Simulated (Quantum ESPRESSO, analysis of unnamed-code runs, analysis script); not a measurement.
# Where Ti_Al puts its levels in Al2O3 (R-3c) (Quantum ESPRESSO)

At which Fermi levels does Ti_Al in Al2O3 (R-3c) change its charge? Model: a cell of 80 host atoms with 1 Al taken out and 1 Ti put in.

Method: Quantum ESPRESSO plane-wave DFT, PBEsol, GBRV 1.5 PBEsol potentials, in Quantum ESPRESSO 7.5.

## (1) Starting point

The cell holds 80 atoms: 31 Al, 1 Ti and 48 O. Cell: a = 10.292 Å, b = 10.292 Å, c = 10.292 Å, α = 55.4°, β = 55.4°, γ = 55.4°. It derives from Al2O3 (space group R-3c). Nearest the centre at fractional (0.426, 0.426, 0.426): Ti2 at 0.00 Å, O49 at 1.86 Å, O20 at 1.86 Å, O26 at 1.86 Å, O25 at 1.98 Å, O18 at 1.98 Å, O47 at 1.98 Å, Al1 at 2.66 Å.

Coordinates:

```xyz
80
Lattice="4.7800 2.7597 8.6863 -4.7800 2.7597 8.6863 0.0000 -5.5194 8.6863" Properties=species:S:1:pos:R:3 pbc="T T T"
Al    0.0000    0.0000    8.4418
Ti    0.0000    0.0000   11.1023
Al    0.0000    0.0000    1.9271
Al    0.0000    0.0000    4.5876
O     0.9281   -1.3799    5.4289
O     1.6590    0.1138    7.6005
O    -1.6590   -0.1138    5.4289
O     0.7310    1.4937    5.4289
O    -0.7310   -1.4937    7.6005
O    -0.9281    1.3799    7.6005
Al    0.0000   -2.7597   12.7850
Al    0.0000   -2.7597   15.4455
Al    0.0000   -2.7597    6.2703
Al    0.0000   -2.7597    8.9307
O     0.9281   -4.1396    9.7721
O     1.6590   -2.6459   11.9436
O    -1.6590   -2.8735    9.7721
O     0.7310   -1.2661    9.7721
O    -0.7310   -4.2534   11.9436
O    -0.9281   -1.3799   11.9436
Al   -2.3900    1.3799   12.7850
Al   -2.3900    1.3799   15.4455
Al   -2.3900    1.3799    6.2703
Al   -2.3900    1.3799    8.9307
O    -1.4619    0.0000    9.7721
O    -0.7310    1.4937   11.9436
O    -4.0490    1.2661    9.7721
O    -1.6590    2.8735    9.7721
O    -3.1210   -0.1138   11.9436
O    -3.3181    2.7597   11.9436
Al   -2.3900   -1.3799   17.1281
Al   -2.3900   -1.3799   19.7886
Al   -2.3900   -1.3799   10.6134
Al   -2.3900   -1.3799   13.2739
O    -1.4619   -2.7597   14.1152
O    -0.7310   -1.2661   16.2868
O    -4.0490   -1.4937   14.1152
O    -1.6590    0.1138   14.1152
O    -3.1210   -2.8735   16.2868
O    -3.3181    0.0000   16.2868
Al    2.3900    1.3799   12.7850
Al    2.3900    1.3799   15.4455
Al    2.3900    1.3799    6.2703
Al    2.3900    1.3799    8.9307
O     3.3181    0.0000    9.7721
O     4.0490    1.4937   11.9436
O     0.7310    1.2661    9.7721
O     3.1210    2.8735    9.7721
O     1.6590   -0.1138   11.9436
O     1.4619    2.7597   11.9436
Al    2.3900   -1.3799   17.1281
Al    2.3900   -1.3799   19.7886
Al    2.3900   -1.3799   10.6134
Al    2.3900   -1.3799   13.2739
O     3.3181   -2.7597   14.1152
O     4.0490   -1.2661   16.2868
O     0.7310   -1.4937   14.1152
O     3.1210    0.1138   14.1152
O     1.6590   -2.8735   16.2868
O     1.4619    0.0000   16.2868
Al    0.0000    2.7597   17.1281
Al    0.0000    2.7597   19.7886
Al    0.0000    2.7597   10.6134
Al    0.0000    2.7597   13.2739
O     0.9281    1.3799   14.1152
O     1.6590    2.8735   16.2868
O    -1.6590    2.6459   14.1152
O     0.7310    4.2534   14.1152
O    -0.7310    1.2661   16.2868
O    -0.9281    4.1396   16.2868
Al    0.0000    0.0000   21.4713
Al    0.0000    0.0000   24.1317
Al    0.0000    0.0000   14.9565
Al    0.0000    0.0000   17.6170
O     0.9281   -1.3799   18.4584
O     1.6590    0.1138   20.6299
O    -1.6590   -0.1138   18.4584
O     0.7310    1.4937   18.4584
O    -0.7310   -1.4937   20.6299
O    -0.9281    1.3799   20.6299
```

Screening for the image-charge correction: ε∞ = (3.30, 3.30, 3.26) along x, y and z, ε0 = (9.71, 9.71, 11.85) along x, y and z, from a response run on this crystal (DFPT, PBEsol, ph.x of Quantum ESPRESSO) at that run's own cell.

The cell's shortest repeat is 9.6 Å.

## (2) Quantum ESPRESSO: the charge states

Each charge needs its own total energy at its own relaxed structure. These runs start from structures relaxed at a lower cutoff in the same cell. A uniform background keeps charged cells neutral.

Method: Quantum ESPRESSO plane-wave DFT, PBEsol, GBRV 1.5 PBEsol potentials. One state in full; the table below says how the others differ.

The input, pw.in:

```
&CONTROL
  calculation = 'relax'
  prefix = 'pwscf'
  outdir = './tmp'
  pseudo_dir = './pseudo'
  tprnfor = .true.
  disk_io = 'low'
  nstep = 70
  forc_conv_thr = 0.00097
  etot_conv_thr = 0.0001
/
&SYSTEM
  ibrav = 0
  nat = 80
  ntyp = 3
  ecutwfc = 40
  ecutrho = 324
  nbnd = 200
  occupations = 'fixed'
  tot_charge = 1
  nosym = .true.
/
&ELECTRONS
  conv_thr = 8d-08
  electron_maxstep = 100
  mixing_beta = 0.5
/
&IONS
  ion_dynamics = 'bfgs'
/
ATOMIC_SPECIES
Al    26.9815 al_pbesol_v1.uspp.F.UPF
Ti    47.8670 ti_pbesol_v1.4.uspp.F.UPF
O     15.9990 o_pbesol_v1.2.uspp.F.UPF
CELL_PARAMETERS angstrom
   4.7799813494    2.7597235716    8.6862846280
  -4.7799813494    2.7597235716    8.6862846280
   0.0000000000   -5.5194471434    8.6862846280
ATOMIC_POSITIONS crystal
Al     0.3223953849    0.3226861451    0.3218564496
Ti     0.4275133664    0.4283117931    0.4273942565
[... 13 atom lines left out ...]
O      0.4730247161    0.1255375081    0.7763504021
[... 1 atom line left out ...]
O      0.3766658905    0.2184567385    0.5272341859
[... 1 atom line left out ...]
O      0.2762183174    0.4707507171    0.6286480298
[... 4 atom lines left out ...]
O      0.2177268801    0.5280369682    0.3763135903
O      0.4700474389    0.6295633380    0.2753896070
[... 6 atom lines left out ...]
Al     0.0667664121    0.5775653621    0.5748953095
[... 13 atom lines left out ...]
O      0.5275374273    0.3770741045    0.2175658080
[... 1 atom line left out ...]
O      0.6287287050    0.2768167338    0.4701452741
[... 3 atom lines left out ...]
Al     0.5755779744    0.0675888689    0.5767072240
[... 9 atom lines left out ...]
Al     0.5769019400    0.5759019363    0.0663754570
[... 16 atom lines left out ...]
O      0.7774510342    0.9729429567    0.6246698782
K_POINTS crystal
1
0.25 0.25 0.25 1.0
```

The input, pp_potential.in:

```
&INPUTPP
  prefix = 'pwscf'
  outdir = './tmp'
  filplot = 'potential.dat'
  plot_num = 11
/
&PLOT
  nfile = 1
  filepp(1) = 'potential.dat'
  iflag = 3
  output_format = 6
  fileout = 'potential.cube'
/
```

Started as:

```console
$ OMP_NUM_THREADS=1 mpirun -n 4 pw.x -in pw.in > pw.out
$ OMP_NUM_THREADS=1 mpirun -n 4 pp.x -in pp_potential.in > pp_potential.out
```

What it wrote:

```text
[shortened: banners, details of potentials and solvers, and blank lines are left out]
     one sub-group per band group will be used
     scalapack distributed-memory algorithm (size of sub-group:  2*  2 procs)
     bravais-lattice index     =            0
     lattice parameter (alat)  =      19.4482  a.u.
     unit-cell volume          =    4639.5269 (a.u.)^3
     number of atoms/cell      =           80
     number of atomic types    =            3
     number of electrons       =       392.00
     number of Kohn-Sham states=          200
     kinetic-energy cutoff     =      40.0000  Ry
     charge density cutoff     =     324.0000  Ry
     scf convergence threshold =      8.0E-08
     mixing beta               =       0.5000
     number of iterations used =            8  plain     mixing
     energy convergence thresh.=      1.0E-04
     force convergence thresh. =      9.7E-04
     Exchange-correlation= SLA  PW   PSX  PSC
                           (   1   4  10   8   0   0   0)
     nstep                     =           70
     crystal axes: (cart. coord. in units of alat)
               a(1) = (   0.464457   0.268155   0.844022 )
               a(2) = (  -0.464457   0.268155   0.844022 )
               a(3) = (   0.000000  -0.536309   0.844022 )
     PseudoPot. # 1 for Al read from file:
     al_pbesol_v1.uspp.F.UPF
     Pseudo is Ultrasoft + core correction, Zval =  3.0
[...]
PseudoPot. # 2 for Ti read from file:
     ti_pbesol_v1.4.uspp.F.UPF
     Pseudo is Ultrasoft + core correction, Zval = 12.0
[...]
PseudoPot. # 3 for O  read from file:
     o_pbesol_v1.2.uspp.F.UPF
     Pseudo is Ultrasoft + core correction, Zval =  6.0
[...]
k = 0.0000 0.0000 0.2962 ( 19818 PWs)   bands (ev):
   -48.4614 -24.9320 -24.9309 -24.8682 -11.4029 -10.8785 -10.4443 -10.4110
[...]
highest occupied, lowest unoccupied level (ev):     7.5929   11.0500
!    total energy              =   -1884.46370433 Ry
     estimated scf accuracy    <       0.00000003 Ry
[...]
convergence has been achieved in  11 iterations
     Forces acting on atoms (cartesian axes, Ry/au):
     atom    1 type  1   force =    -0.00042775   -0.00022004   -0.00030010
[...]
Total force =     0.010046     Total SCF correction =     0.000404
[...]
number of scf cycles    =   1
     number of bfgs steps    =   0
     energy             new  =   -1884.4637043269 Ry
     new trust radius        =       0.0023765698 bohr
[...]
ATOMIC_POSITIONS (crystal)
Al               0.3223585814        0.3226966963        0.3218644197
[...]
Self-consistent Calculation
[...]
k = 0.0000 0.0000 0.2962 ( 19818 PWs)   bands (ev):
   -48.4526 -24.9244 -24.9238 -24.8608 -11.4019 -10.8773 -10.4426 -10.4095
[...]
highest occupied, lowest unoccupied level (ev):     7.5925   11.0589
!    total energy              =   -1884.46383354 Ry
[...]
convergence has been achieved in   7 iterations
     Forces acting on atoms (cartesian axes, Ry/au):
     atom    1 type  1   force =    -0.00013681   -0.00005128   -0.00020790
[...]
Total force =     0.003359     Total SCF correction =     0.000036
[...]
bfgs converged in   3 scf cycles and   2 bfgs steps
[...]
End of BFGS Geometry Optimization
     Final energy             =   -1884.4638335376 Ry
[...]
ATOMIC_POSITIONS (crystal)
Al               0.3223152503        0.3227095636        0.3218781382
[...]
JOB DONE.
```

Run time: 3.1 min. Hardware: 4 MPI ranks of Arm Neoverse V2, shared host; peak memory 2.4 GiB.

The runs, on 4 MPI ranks of Arm Neoverse V2, shared host:

| charge | moment held (μB) | k-points | occupations | outcome | force calls | largest force component (eV/Å) | time |
| --- | --- | --- | --- | --- | --- | --- | --- |
| +1 | no spin | one point at (¼, ¼, ¼) | fixed | converged | 3 | 0.021 | 3.1 min |
| 0 | 1 | one point at (¼, ¼, ¼) | fixed | converged | 3 | 0.019 | 16 min |

## (3) Corrections and levels

A charged cell interacts with its periodic copies and the background. The energy of a point charge, screened by the host's static dielectric constant, removes the leading part. The potential at far atoms (Gaussian weight of 0.7 Å), less the host's and less the model's, gives a shift, which enters times the charge.

The host is the defect-free supercell at the same k-points; band edges come from the unit cell, dense mesh. Chemical potentials: Al (fcc), O (O2 molecule) and Ti (hcp), in the same program.

Quantum ESPRESSO, by state, in eV:

| charge | moment (μB) | energy over the host, electrons at the valence top | point-charge term | shift at far sites | its spread | correction |
| --- | --- | --- | --- | --- | --- | --- |
| +1 | 0 | -1532.89 | 0.227 | 0.119 | 0.054 | 0.346 |
| 0 | 1 | -1528.87 | 0.000 | 0.129 | 0.026 | 0.000 |

Potentials at atomic sites for charge +1, some of the atoms:

| atom | distance from the model charge, at the starting site (Å) | potential less the host's (eV) | point-charge model (eV) |
| --- | --- | --- | --- |
| O49 | 1.884 | -0.531 | -0.287 |
| O25 | 2.009 | -0.056 | -0.260 |
| O16 | 3.224 | 0.204 | -0.012 |
| Al21 | 3.281 | 0.090 | -0.013 |
| Al44 | 3.529 | 0.211 | 0.011 |
| O45 | 3.563 | 0.218 | 0.016 |
| O9 | 3.879 | 0.147 | 0.021 |
| O58 | 4.334 | 0.193 | 0.054 |
| O30 | 4.403 | 0.176 | 0.059 |
| O78 | 4.468 | 0.082 | 0.060 |
| Al62 | 4.773 | 0.225 | 0.057 |
| O5 | 5.089 | 0.105 | 0.070 |
| O37 | 5.274 | 0.125 | 0.091 |
| O56 | 5.384 | 0.191 | 0.092 |
| Al51 | 5.472 | 0.260 | 0.079 |
| Al71 | 5.766 | 0.197 | 0.088 |

Levels between the charges obtained, the lowest state of each, in eV from the valence top:

| level | corrected | uncorrected |
| --- | --- | --- |
| (+1/0) | 3.675 | 4.021 |

Limit set by the element alone; other compounds of these elements are not counted. Chemical potentials from the elements' reference states: Al 0.00 eV, O -5.17 eV, Ti 0.00 eV. Formation energy by charge state (Al-rich; gap 5.99 eV):

| charge | at valence top (eV) | at conduction bottom (eV) | correction included (eV) |
| --- | --- | --- | --- |
| +1 | -2.17 | 3.82 | 0.35 |
| 0 | 1.51 | 1.51 | 0.00 |

```
Fermi level (eV)  lowest formation energy (eV)
            0.00                         -2.17
            0.54                         -1.62
            1.09                         -1.08
            1.63                         -0.54
            2.18                          0.01
            2.72                          0.55
            3.27                          1.10
            3.81                          1.51
            4.36                          1.51
            4.90                          1.51
            5.44                          1.51
            5.99                          1.51
```

Limit set by the element alone; other compounds of these elements are not counted. Chemical potentials from the elements' reference states: O 0.00 eV, Al -7.75 eV, Ti 0.00 eV. Formation energies (O-rich), with the Fermi level at the valence top and at the conduction bottom (gap 5.99 eV):

| charge | at valence top (eV) | at conduction bottom (eV) | correction included (eV) |
| --- | --- | --- | --- |
| +1 | -9.92 | -3.93 | 0.35 |
| 0 | -6.25 | -6.25 | 0.00 |

```
Fermi level (eV)  lowest formation energy (eV)
            0.00                         -9.92
            0.54                         -9.38
            1.09                         -8.83
            1.63                         -8.29
            2.18                         -7.74
            2.72                         -7.20
            3.27                         -6.65
            3.81                         -6.25
            4.36                         -6.25
            4.90                         -6.25
            5.44                         -6.25
            5.99                         -6.25
```

## (4) Summary of results

```yaml
gap_of_the_host: 5.99 eV
level_plus_1_over_0: 3.67 eV above the valence top
formation_energy_at_charge_plus_1_fermi_level_at_the_valence_top_the_exchanged_atoms_from_their_elements: -2.17 eV
formation_energy_at_charge_0_fermi_level_at_the_valence_top_the_exchanged_atoms_from_their_elements: 1.51 eV
```

**Reading.** With Quantum ESPRESSO, Ti_Al has (+1/0) at 3.67 eV above the valence top, in a gap of 5.99 eV (charges 0 to +1 were run). The largest correction, 0.346 eV at charge +1, is 0.227 eV from the point charge and 0.119 eV from the shift. At charge 0, the lowest that was run, an empty one-electron level stands about 4.4 eV above the valence top, so further levels may lie in the gap at charges that weren't run. Under Al-rich conditions the lowest formation energy of the charges run is negative for Fermi levels from 0.00 to 2.17 eV. Under O-rich conditions the lowest formation energy of the charges run is negative for Fermi levels from 0.00 to 5.99 eV. The foreign element is taken from its own standard phase; compounds that it forms with the host's elements would lower its chemical potential, for oxides and fluorides by several eV, and raise these energies as much, so the negative values may come from the reference alone. Where the chemical potentials rest on the O2 molecule, as in the limit rich in that element, it is taken at 0 K, with no correction of the binding and no zero-point energy. What this leaves open: one k-point off the zone centre stands for the whole zone; PBEsol makes the gap too small and tends to spread out bound carriers.

[Logs are printed without paths, hosts, clocks, repeated set-up lines and the standing remarks that a program may print on its own settings, such as how far it seeks lower states.]

[Hosts, paths, dates, database ids (printed as entryN), source tags and the programs' standing remarks are cut or masked in the printed files.]

[Where a table of states has a column of steps, it counts the stored structures, which are thinned; the runs took as many ionic steps or more.]

[For some hosts the program warned that the k-mesh of the response run may be too coarse for force constants and the static dielectric constant; such warnings are not shown here.]
